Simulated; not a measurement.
**MgB2 (P6/mmm): converging λ and the resistivity**

Aim: find which meshes, smearing and cutoff the coupling and resistivity of MgB2 (P6/mmm) need. The first relaxation steps of the session are not shown, so no cell shown is the starting entry, unless a step says so.

Program: an electronic-structure code. Level of theory: DFT PBE, scalar-relativistic, plane waves, PAW. Results are calculated unless marked as measured.

**What experiment says.**

“Identification and Characterization of Two Energy Gaps in Superconducting MgB2 by Specific-Heat Measurements” (2001, arxiv:cond-mat/0107072) reports for MgB2, by low-temperature specific heat in magnetic fields to 9 T (Mg11B2 powder reacted from 11B and Mg at 850 C under 50 bar argon): Sommerfeld coefficient γ (normal-state electronic coefficient per mol formula unit …) 2.6 ± 0.1 mJ/(mol K²).

**1. The cell after earlier relaxation steps**

It takes space group P6/mmm (No. 191, hexagonal). Conventional cell: a = 3.079 Å, b = 3.079 Å, c = 3.514 Å, α = 90.00°, β = 90.00°, γ = 120.00°. Mg has 12 B at 2.50 Å nearest. Nearest to B lie 3 B at 1.78 Å and 6 Mg at 2.50 Å. Farther neighbours are not listed.

As a file:

```cif
data_structure
_symmetry_space_group_name_H-M 'P 1'
_symmetry_Int_Tables_number 1
_cell_length_a 3.0785
_cell_length_b 3.0785
_cell_length_c 3.5139
_cell_angle_alpha 90.000
_cell_angle_beta 90.000
_cell_angle_gamma 120.000
_cell_volume 28.84
loop_
_atom_site_label
_atom_site_type_symbol
_atom_site_fract_x
_atom_site_fract_y
_atom_site_fract_z
_atom_site_occupancy
Mg1 Mg 0.00000 0.00000 0.00000 1
B2 B 0.33333 0.66667 0.50000 1
B3 B 0.66667 0.33333 0.50000 1
```

**2. Tight relaxation**

Residual forces and stress shift phonon frequencies, so the cell is relaxed again, with tight thresholds and the mesh and smearing of this input. Earlier relaxation steps are not shown.

File input.yaml:

```yaml
crystal:
  lattice:
    - [3.0785362421, 0.0, 0.0]
    - [-1.539268121, 2.6660905921, 0.0]
    - [0.0, 0.0, 3.5138705568]
  atoms:
    - { symbol: Mg, position: [0.0, 0.0, 0.0] }
    - { symbol: B, position: [0.3333333333, 0.6666666667, 0.5] }
    - { symbol: B, position: [0.6666666667, 0.3333333333, 0.5] }
kpoints:
  mp_grid: { grid: [12, 12, 8] }
hamiltonian:
  xc: pbe
scf:
  occupations: { method: methfessel_paxton, width: 0.2 }
output:
  forces: true
  stress: true
  eigenvalues: true
relax:
  adjacent_minimum: "off"
  f_tol: 0.001
  max_steps: 60
  cell: { stress_tol: 0.01 }
```

Command:

```
> dft run input.yaml --threads 8 --pin off --max-ram 16384MiB --backend cpu --events-out ev --progress --plain --runs-dir out
```

Numbers of over 12 decimals in the logs are rounded to 6 here.

Log:

```text
[the first part of the log is left out]
  E_vxc        = -115.020620  (∫ρ·V_xc dr)
  E_paw        = -448.967936  (= ΣΔE_a)
  E_vpaw       = -32.083552  (= ΣTr[D̂ρ^β])
  E_aug_tail   = -0.000012  (compensation charges beyond the density's cutoff)
  E_ewald      = -1007.116559
  E_smearing   = -0.001444  (= −TS)
  E_closure    = 0.000000  (closes the sum)
  Σ components = -2236.021381   (vs F -2236.021381, Δ=0.00e0)
--- Forces (eV/Å), atoms counted from 1 ---
  atom   1  Mg     0.00000000    -0.00000000     0.00000000
  atom   2  B     -0.00000000     0.00000000     0.00000000
  atom   3  B      0.00000000     0.00000000     0.00000000
  max |Σ_I F_I| component: 3.70e-17 eV/Å
--- Stress (GPa, compression-positive) ---
       -0.006344      -0.000000       0.000000
       -0.000000      -0.006344       0.000000
        0.000000       0.000000       0.003835
  P = ⅓ Tr σ = -0.0030 GPa (-0.030 kbar)
--- Band table (eV; the first three rows and the last of 95) ---
  k-point 0: bands = ["-65.8624", "-32.6101", "-32.6101", "-32.5960", "-3.1469", "6.3656", "9.6691", "9.6691", "10.9792", "15.6325", "15.6325", "17.4352"]
  k-point 1: bands = ["-65.8624", "-32.6101", "-32.6101", "-32.5971", "-3.0114", "5.3965", "9.7206", "9.7206", "12.2651", "15.6768", "15.6768", "17.4116"]
  k-point 2: bands = ["-65.8623", "-32.6099", "-32.6099", "-32.5998", "-2.6319", "3.7750", "9.8503", "9.8503", "14.8264", "15.7894", "15.7894", "17.3551"]
  k-point 94: bands = ["-65.8583", "-32.6374", "-32.6374", "-32.5962", "2.9266", "2.9266", "4.1199", "7.2942", "7.2942", "12.9003", "20.9917", "21.2515"]
--- Relaxed structure (2 steps of the walk, 2 accepted, 1 SCFs on fresh bases) ---
  F+E_penalty+E_count = -2236.02138056 eV   max|allowed force component| = 1.172e-16 eV/Å   (the final SCF, on the basis selected at the relaxed cell)
  cell:  # Å, volume = 28.8426 Å³
    - [3.078295, -2.886522431692857e-11, 0.0]
    - [-1.539148, 2.665882, 0.0]
    - [0.0, 0.0, 3.514654]
  atoms:
    - { symbol: Mg, position: [0, 0, 0.0] }
    - { symbol: B, position: [0.333333, 0.666667, 0.500000] }
    - { symbol: B, position: [0.666667, 0.333333, 0.500000] }
```

Run time: 0.96 s. Hardware: 8 threads of Arm Neoverse V2, shared host; peak memory 0.33 GiB; 5.4 s of CPU time.

Little changed from the start: no atom moved by 0.005 Å and no cell edge by 0.1 %.

Numbers from this step:

- pressure: -0.002951 GPa
- volume per atom: 9.614 Å³
- metallic on mesh: yes
- gap on the k-mesh: 0 eV

The largest force is now zero by symmetry and the largest stress component 0.0063 GPa, small enough for phonons.

**3. Coupling and resistivity: k mesh 12×12×10**

The k mesh carries the ground state and the response; it alone departs from the middle rung (q 3×3×2, k 9×9×6, scattering 12×12×12, Methfessel–Paxton 0.2 eV or Gaussian 0.15 eV for a magnet, default cutoff).

File input.yaml:

```yaml
crystal:
  lattice:
    - [3.0782953774, 0.0, 0.0]
    - [-1.5391476887, 2.6658819972, 0.0]
    - [0.0, 0.0, 3.5146542114]
  atoms:
    - { symbol: Mg, position: [0.0, 0.0, 0.0] }
    - { symbol: B, position: [0.3333333333, 0.6666666667, 0.5] }
    - { symbol: B, position: [0.6666666667, 0.3333333333, 0.5] }
kpoints:
  mp_grid: { grid: [12, 12, 10] }
hamiltonian:
  xc: pbe
scf:
  occupations: { method: methfessel_paxton, width: 0.2 }
output:
  eigenvalues: true
phonons:
  method: dfpt
  qmesh: [3, 3, 2]
  temperatures: { t_max: 1000, t_step: 50 }
  qpath:
    path:
      - [[0.0, 0.0, 0.0], [0.5, 0.0, 0.0], [0.33333333, 0.33333333, 0.0], [0.0, 0.0, 0.0], [0.0, 0.0, 0.5], [0.5, 0.0, 0.5], [0.33333333, 0.33333333, 0.5], [0.0, 0.0, 0.5]]
      - [[0.5, 0.0, 0.5], [0.5, 0.0, 0.0]]
      - [[0.33333333, 0.33333333, 0.5], [0.33333333, 0.33333333, 0.0]]
    npoints: 10
  electrical_resistivity:
    mesh: [12, 12, 12]
    temperatures: [20.0, 50.0, 80.0, 100.0, 150.0, 200.0, 273.0, 300.0, 400.0, 500.0, 600.0, 800.0]
  superconductivity: { mesh: [12, 12, 12], eliashberg_equations: false }
```

Log:

```text
Warning: phonons: the dynamical matrix that this run interpolates holds no multipole term above the dipole-dipole one, and a site of this crystal is no centre of inversion, so its interpolated transverse optical and acoustic branches and sound speeds can stay off near Gamma, and the density of states and the thermodynamics with them. What a run solves at a wave vector of phonons.qpoints, Gamma apart, where the deck admits one, is free of this, and under fd what a larger phonons.supercell samples
[...]
Crystal: 3 atoms, lattice volume = 28.843 Å³
Basis set: ecut = 420 eV, 563 PW (Γ), exchange–correlation on 48×48×48 points (8 copies of the dense FFT grid, shifted against one another)
Bands: 12, of which v1, the nominal top of the filled ones, is band 8 counted from 1 (7 counted from 0)
Symmetry: 24 space group operations
k-points: 114 of 1440
[...]
SCF iter   1: F=—  HF=-2236.018347 eV  |F-HF|=—  |Δ(HF+E_count)|=         —  Δρ=1.24e-3  dr2=2.99e-4  ethr=1.77e-3  ⟨swp⟩=5.0  Hψ=7126  notcnv=0
[...]
SCF iter   9: F=-2236.019257 eV  HF=-2236.019257 eV  |F-HF|=9.09e-12  |Δ(HF+E_count)|=  5.59e-11  S|Δr|=    0.00e0  Δρ=2.19e-7  dr2=5.03e-12  ethr=1.00e-12  ⟨swp⟩=5.0  Hψ=5320  notcnv=0
SCF 1 converged in 9 iterations: F = -2236.019257 eV  dr2 = 5.03e-12
[...]
iter 1 solved again at ethr=4.57e-8 eV; its pass at ethr=3.10e-3 eV (dr2=7.31e-6 eV) is discarded
SCF iter   1: F=—  HF=-2236.019256 eV  |F-HF|=—  |Δ(HF+E_count)|=         —  Δρ=2.65e-7  dr2=8.98e-12  ethr=4.57e-8  ⟨swp⟩=3.2  Hψ=11327  notcnv=0
eigensolver tolerance schedule: the retry pair's looser diagonalisation over-reported the residual by 814742.79 of it (diagonalisation noise at an unbounded share of the residual, at the tolerance the schedule requests for it); recorded, not acted on — ethr = c·dr2/N_el stays at c = 1.0e-1
[...]
SCF iter   2: F=—  HF=-2236.019257 eV  |F-HF|=—  |Δ(HF+E_count)|=   7.59e-7  S|Δr|=    0.00e0  Δρ=2.78e-7  dr2=6.90e-12  ethr=1.00e-12  ⟨swp⟩=6.3  Hψ=6155  notcnv=0
SCF iter   3: F=-2236.019257 eV  HF=-2236.019257 eV  |F-HF|=5.46e-12  |Δ(HF+E_count)|=  5.91e-12  S|Δr|=    0.00e0  Δρ=1.80e-7  dr2=2.84e-12  ethr=1.00e-12  ⟨swp⟩=2.0  Hψ=2658  notcnv=0
SCF 2 converged in 3 iterations: F = -2236.019257 eV  dr2 = 2.84e-12
phonons: the bands overlap, so this run is a metal and interpolates without the dipole-dipole term. If the crystal is really an insulator or semiconductor, its LO-TO splitting is missing
NSCF: frozen V_eff on 114 k-points
[...]
DFPT response loops at q = (0, 0, 0) (fractional): preconditioner auto → Kerker (q_TF=auto, 2.473 Å⁻¹) (partly filled bands, converged f_vac=0.000); β = 1.00, the filter's whole step (`scf.mixing.beta` (0.50) is not read by the response loops under this deck's `scf.mixing.preconditioner`; to damp them name `kerker` or `kerker_dos`, under which they read `scf.mixing.beta`, and type it under 1.00, their step now; both keys bind the ground state too); Broyden in place of MSR1
[...]
SCF iter   1: F=—  HF=-2236.018347 eV  |F-HF|=—  |Δ(HF+E_count)|=         —  Δρ=1.24e-3  dr2=2.99e-4  ethr=1.77e-3  ⟨swp⟩=5.0  Hψ=7126  notcnv=0
[...]
SCF iter   9: F=-2236.019257 eV  HF=-2236.019257 eV  |F-HF|=9.09e-12  |Δ(HF+E_count)|=  5.59e-11  S|Δr|=    0.00e0  Δρ=2.19e-7  dr2=5.06e-12  ethr=1.00e-12  ⟨swp⟩=3.0  Hψ=3060  notcnv=0
SCF 3 converged in 9 iterations: F = -2236.019257 eV  dr2 = 5.06e-12
[...]
SCF converged after 9 iterations
Stability not checked: this state was not tested for a lower state beside it, because cold or Methfessel-Paxton smearing, or corrected tetrahedra, fill the levels in a way that the test cannot read (fill_not_monotonic; see scf.lower_state_search)
Free energy (F): -2236.019257 eV
[...]
Internal energy: -2236.019390 eV  (E = F + TS)
E sigma→0 (E₀):  -2236.019290 eV
Entropy (-TS):   0.000133 eV (0.044 meV/atom)
Fermi energy:    9.264053 eV
[...]
--- Band table (eV; the first three rows and the last of 114) ---
  k-point 0: bands = [... 4 lower, -3.1547, 6.3609, 9.6550, 9.6550, 10.9816, 15.6220, 15.6220, 17.4294]
  k-point 1: bands = [... 4 lower, -3.0677, 5.6922, 9.6883, 9.6883, 11.8533, 15.6506, 15.6506, 17.4142]
  k-point 2: bands = [... 4 lower, -2.8168, 4.4178, 9.7780, 9.7780, 13.7332, 15.7281, 15.7281, 17.3744]
  k-point 113: bands = [... 4 lower, 2.9143, 2.9143, 4.1073, 7.2952, 7.2952, 12.9042, 20.9810, 21.2389]
--- Phonons (Γ-DFPT): 4 representative perturbations + reference (Σ response iterations 15) ---
  ASR residual: 2.372e-4 → 0.000e0 eV/Å²; symmetrization residual: 1.622e-7 eV/Å²
  ASR residual per site (eV/Å²): 2.37e-4 4.03e-5 4.03e-5
  Γ frequencies (cm⁻¹): 0.00 0.00 0.00 334.63 334.63 399.34 555.98 555.98 687.63
--- Phonons (arbitrary-q DFPT): 6 irreducible q on the 3×3×2 mesh ---
  q = [0.0000, 0.0000, 0.0000] (star 1, of the zone-centre solve; hermiticity 2.93e-8, symmetrization 1.15e-13): -0.00 -0.00 -0.00 334.63 334.63 399.34 555.98 555.98 687.63
  q = [0.0000, 0.0000, -0.5000] (star 1, 4 solved perturbations in 744 linear systems a pass and spin channel, the states on 258 of 1440 k-point pairs; hermiticity 1.72e-10, symmetrization 5.69e-11): 226.07 226.07 230.52 230.52 315.12 382.29 483.72 483.72 630.75
  q = [0.0000, 0.3333, 0.0000] (star 6, 6 solved perturbations on 468 of 1440 k-point pairs; hermiticity 1.34e-8, symmetrization 3.60e-14): 219.23 232.27 308.55 372.79 431.30 596.10 619.63 719.60 773.84
[...]
sum rule: each row above includes the acoustic sum rule's correction from the zone centre's row sums; it moved no ω² by more than (1.63 cm⁻¹)²
  mesh force constants: q→R imaginary residual 0.00e0; ASR residual 2.372e-4 → 0.000e0 eV/Å²; symmetrization residual 6.958e-15 eV/Å²
  interpolated dispersion: 93 rows × 9 modes
  density of states and harmonic sums: on the 24×24×18 q-mesh, interpolated from the force constants of a 3×3×2 supercell (no non-analytic term)
  largest difference from the sums on the solved wave vectors: F 2.48e-2 eV, S 3.92e-5 and C_V 1.43e-5 eV/K
  zero-point energy: 0.264747 eV/cell   skipped modes (ω ≤ 0): 3   left out of the sums: 3.22e-5 of the cell's modes: C_V's classical limit lies that fraction below 3 k_B per atom; for a crystal, a wire or a layer, F and S can be off by more, and a phonons.interpolated_qmesh denser along its periods is the remedy for the sampling
--- Electrical resistivity: potentials and phonons of a 3×3×2 supercell ---
  scattering by harmonic phonons alone, with no dipole-dipole term; scattering by other electrons, impurities, surfaces and spin disorder is left out, and so is spin–orbit coupling
  the resistivity is that of a variational response, whose dependence on the energy is improved iteratively
  at the Fermi level of each mesh (of a tensor a third of its trace):
           mesh   spin    states/(eV spin)  plasma energy (eV)         λ      λ_tr    ħω_log (meV)
       12×12×12                     0.3445              7.1029    0.5711    0.4722          61.403
          6×6×6                     0.3067              7.0227    0.4449    0.3801          62.059
          3×3×3                     8.0023              6.5898   48.5229   10.2848          68.759
  resistivity on the deck's mesh, µΩ·cm:
     T (K)       trace/3  mesh converged            xx            yy            zz    lowest order   relaxation time
     20.00     5.0804e-5              no     4.2806e-5     4.2807e-5     6.6798e-5       2.4347e-4         1.1972e-4
     50.00     1.0160e-2              no     9.8480e-3     9.8480e-3     1.0784e-2       1.7840e-2         1.4555e-2
     80.00     8.6228e-2              no     8.4517e-2     8.4517e-2     8.9649e-2       1.2745e-1         1.0611e-1
    100.00     2.1033e-1              no     2.0682e-1     2.0682e-1     2.1737e-1       2.9743e-1         2.4918e-1
    150.00     8.8346e-1              no     8.7580e-1     8.7580e-1     8.9878e-1        1.1799e0          1.0021e0
    200.00      2.1093e0              no      2.1039e0      2.1039e0      2.1202e0        2.6761e0          2.3268e0
    273.00      4.6452e0              no      4.6701e0      4.6701e0      4.5954e0        5.5125e0          4.9656e0
    300.00      5.7179e0              no      5.7630e0      5.7630e0      5.6276e0        6.6553e0          6.0582e0
    400.00      9.9024e0              no      1.0048e1      1.0048e1      9.6111e0        1.1003e1          1.0264e1
    500.00      1.4099e1              no      1.4357e1      1.4357e1      1.3582e1        1.5330e1          1.4451e1
    600.00      1.8180e1              no      1.8548e1      1.8548e1      1.7444e1        1.9563e1          1.8526e1
    800.00      2.6015e1              no      2.6585e1      2.6585e1      2.4875e1        2.7768e1          2.6369e1
  mean free path at 20 K (of a tensor a third of its trace): 4160045 nm by what each carries, 1873822 by the Fermi surface alone
  Hall coefficient in a weak field at 20 K (a third of the trace): -3.056e-10 m³/C (how far it moves between the two finest meshes is not known); by each state's relaxation time: -4.883e-10 m³/C; by a constant relaxation time: 1.657e-11 m³/C
[...]
the resistivity times a path that all electrons share, by the Fermi surface of the deck's mesh alone (a third of the trace): 9.319e-16 Ω·m²
  not converged in the mesh (λ; λ_tr; the resistivity at 20 K by 85.20 %; the resistivity at 50 K by 32.35 %; the resistivity at 80 K by 21.71 %; the resistivity at 100 K by 20.54 %; the resistivity at 150 K by 21.51 %; the resistivity at 200 K by 22.38 %; the resistivity at 273 K by 22.60 %; the resistivity at 300 K by 22.54 %; the resistivity at 400 K by 22.18 %; the resistivity at 500 K by 21.80 %; the resistivity [...]
  vibrations of 18 cells: unjudged by the run; compare a larger repeat
  the changes of the potential over all sites missed a rigid shift's by 0.00 % (the site terms' by 0.10 %)
  between the force constants' wavevectors the phonons are obtained by Fourier interpolation alone: along a vector of fewer than three repeats the shortest translation of the supercell is 7.029 Å, and under 7.500 Å the phonon self-energy is left out by default: enlarge phonons.supercell (under dfpt, phonons.qmesh)
--- Superconductivity: potentials and phonons of a 3×3×2 supercell ---
  pairing by harmonic phonons, in the closed forms alone; spin fluctuations are left out, and so is spin–orbit coupling
           mesh         λ    ħω_log (meV)  μ* declared at (meV)
       12×12×12    0.5711          61.403               67.684
          6×6×6    0.4449          62.059               68.804
          3×3×3   48.5229          68.759               68.823
  λ by the species' shares of the modes' patterns: Mg 0.0764, B 0.4947
  transition temperature on the deck's mesh (K), isotropic and anisotropic, restricted to the Fermi surface (FSR) and over the full bandwidth (FBW), and the last with the density of states resolved in a narrower window:
        μ*   McMillan   Allen–Dynes      iso. FSR      iso. FBW    aniso. FSR    aniso. FBW  narrow window
      0.08     17.389        17.877             -             -             -             -              -
      0.10     13.963        14.320             -             -             -             -              -
      0.12     10.890        11.146             -             -             -             -              -
      0.13      9.495         9.709             -             -             -             -              -
      0.14      8.199         8.376             -             -             -             -              -
      0.16      5.911         6.029             -             -             -             -              -
      0.20      2.574         2.619             -             -             -             -              -
  not judged without the Eliashberg equations: between neighbouring meshes, the two finest first, λ moves by 22.10 % and 10806.05 %
  vibrations of 18 cells: unjudged by the run; compare a larger repeat
[...]
```

Wall time 46 s (8 threads); peak memory 0.72 GiB.

Numbers from this step:

```
zero point energy                                                              : 0.2647 eV/cell
share of imaginary modes in the plain interpolation between solved wavevectors : 0
highest frequency, solved or plainly interpolated                              : 816.5 cm⁻¹
Debye temperature (second moment)                                              : 952 K
resistivity at 300 K                                                           : 5.718 μΩ cm, mean of the axes
coupling constant λ                                                            : 0.5711
density of states at the Fermi level                                           : 0.3445 states/eV a spin and cell
log mean phonon energy ħω_log                                                  : 61.4 meV
transport coupling constant λ_tr                                               : 0.5094, 0.5094, 0.3978 (xx, yy, zz)
Drude plasma energy                                                            : 7.227, 7.227, 6.849 eV (xx, yy, zz)
resistivity times mean free path                                               : 8.558, 8.558, 10.84 × 10⁻¹⁶ Ω m² (xx, yy, zz)
second-moment phonon energy ħω₂                                                : 67.68 meV
```

Solved on the 3×3×2 mesh alone; all other wavevectors are interpolated. The phonon branches at the labelled points (cm⁻¹):

```csv
point,branch 1,branch 2,branch 3,branch 4,branch 5,branch 6,branch 7,branch 8,branch 9
Γ,0,0,0,335,335,399,556,556,688
halfway,170,201,277,374,388,497,660,682,726
M,252,262,332,422,486,528,720,740,780
halfway,264,266,318,411,502,548,709,753,753
K,267,294,294,438,438,649,697,697,761
halfway,191,220,290,368,430,525,642,708,746
Γ,0,0,0,335,335,399,556,556,688
halfway,120,120,208,306,306,399,521,521,660
A,226,226,230,230,315,382,484,484,631
halfway,244,254,281,361,416,505,622,682,742
L,259,275,308,484,495,542,744,752,797
halfway,273,275,307,476,526,547,729,742,765
H,271,300,300,489,489,653,698,698,733
halfway,253,261,278,412,422,531,612,713,770
A,226,226,230,230,315,382,484,484,631
jump to L,259,275,308,484,495,542,744,752,797
halfway,256,268,316,456,491,535,737,742,789
M,252,262,332,422,486,528,720,740,780
jump to H,271,300,300,489,489,653,698,698,733
halfway,270,296,296,464,464,651,698,698,747
K,267,294,294,438,438,649,697,697,761
```

The phonon branches as a text plot (rows in cm⁻¹):

```
    799 |     **                      *****     *     ****
    765 |    *  ********                 ***   * *    *   **   **
    731 |   * ****   * **              ********** *   *********
    697 |***** *  ****  ** ***       **      **  *          *****
    663 |   * *     * *  **   **             * *  **        *****
    629 |  * *     * *  * *     ****** *      * * ****
    595 | *            *   *        * **    *    *
    561 |*   **   *   *     **     *  * *  *   **   *
    527 |      ***    * *     **   *     ****  ***    ******
    493 |   *  ** *    *        ***     ***  **      ********
    459 |     *    * *   *             **  ** *** *    ***   ***
    425 |    * *******  *            ***         **       **    *
    391 |**** *       *  **************            ***
    357 | ** *         ** **                      * *
    323 |*    *****   *     ***  *** *   ***       * *******
    289 |   **     *** **      **   ****************  *     *****
    255 |     ********** *      ** * ****** ***  ** *************
    221 |  * *         ** *    * ****              ***
    187 |   **          **
    153 | * *            ***    *
    119 |  *              **  **
     85 |**                *  *
     51 |*                   *
     17 |                   **
         Γ      M   K       Γ     A      L   H       A|L  M|H   K
```

(Continued in part 2 of 8.)

[Logs are printed without paths, hosts, clocks, repeated set-up lines and the standing remarks that a program may print on its own settings, such as how far it seeks lower states.]

[Hosts, paths, dates, database ids (printed as entryN), source tags and the programs' standing remarks are cut or masked in the printed files.]
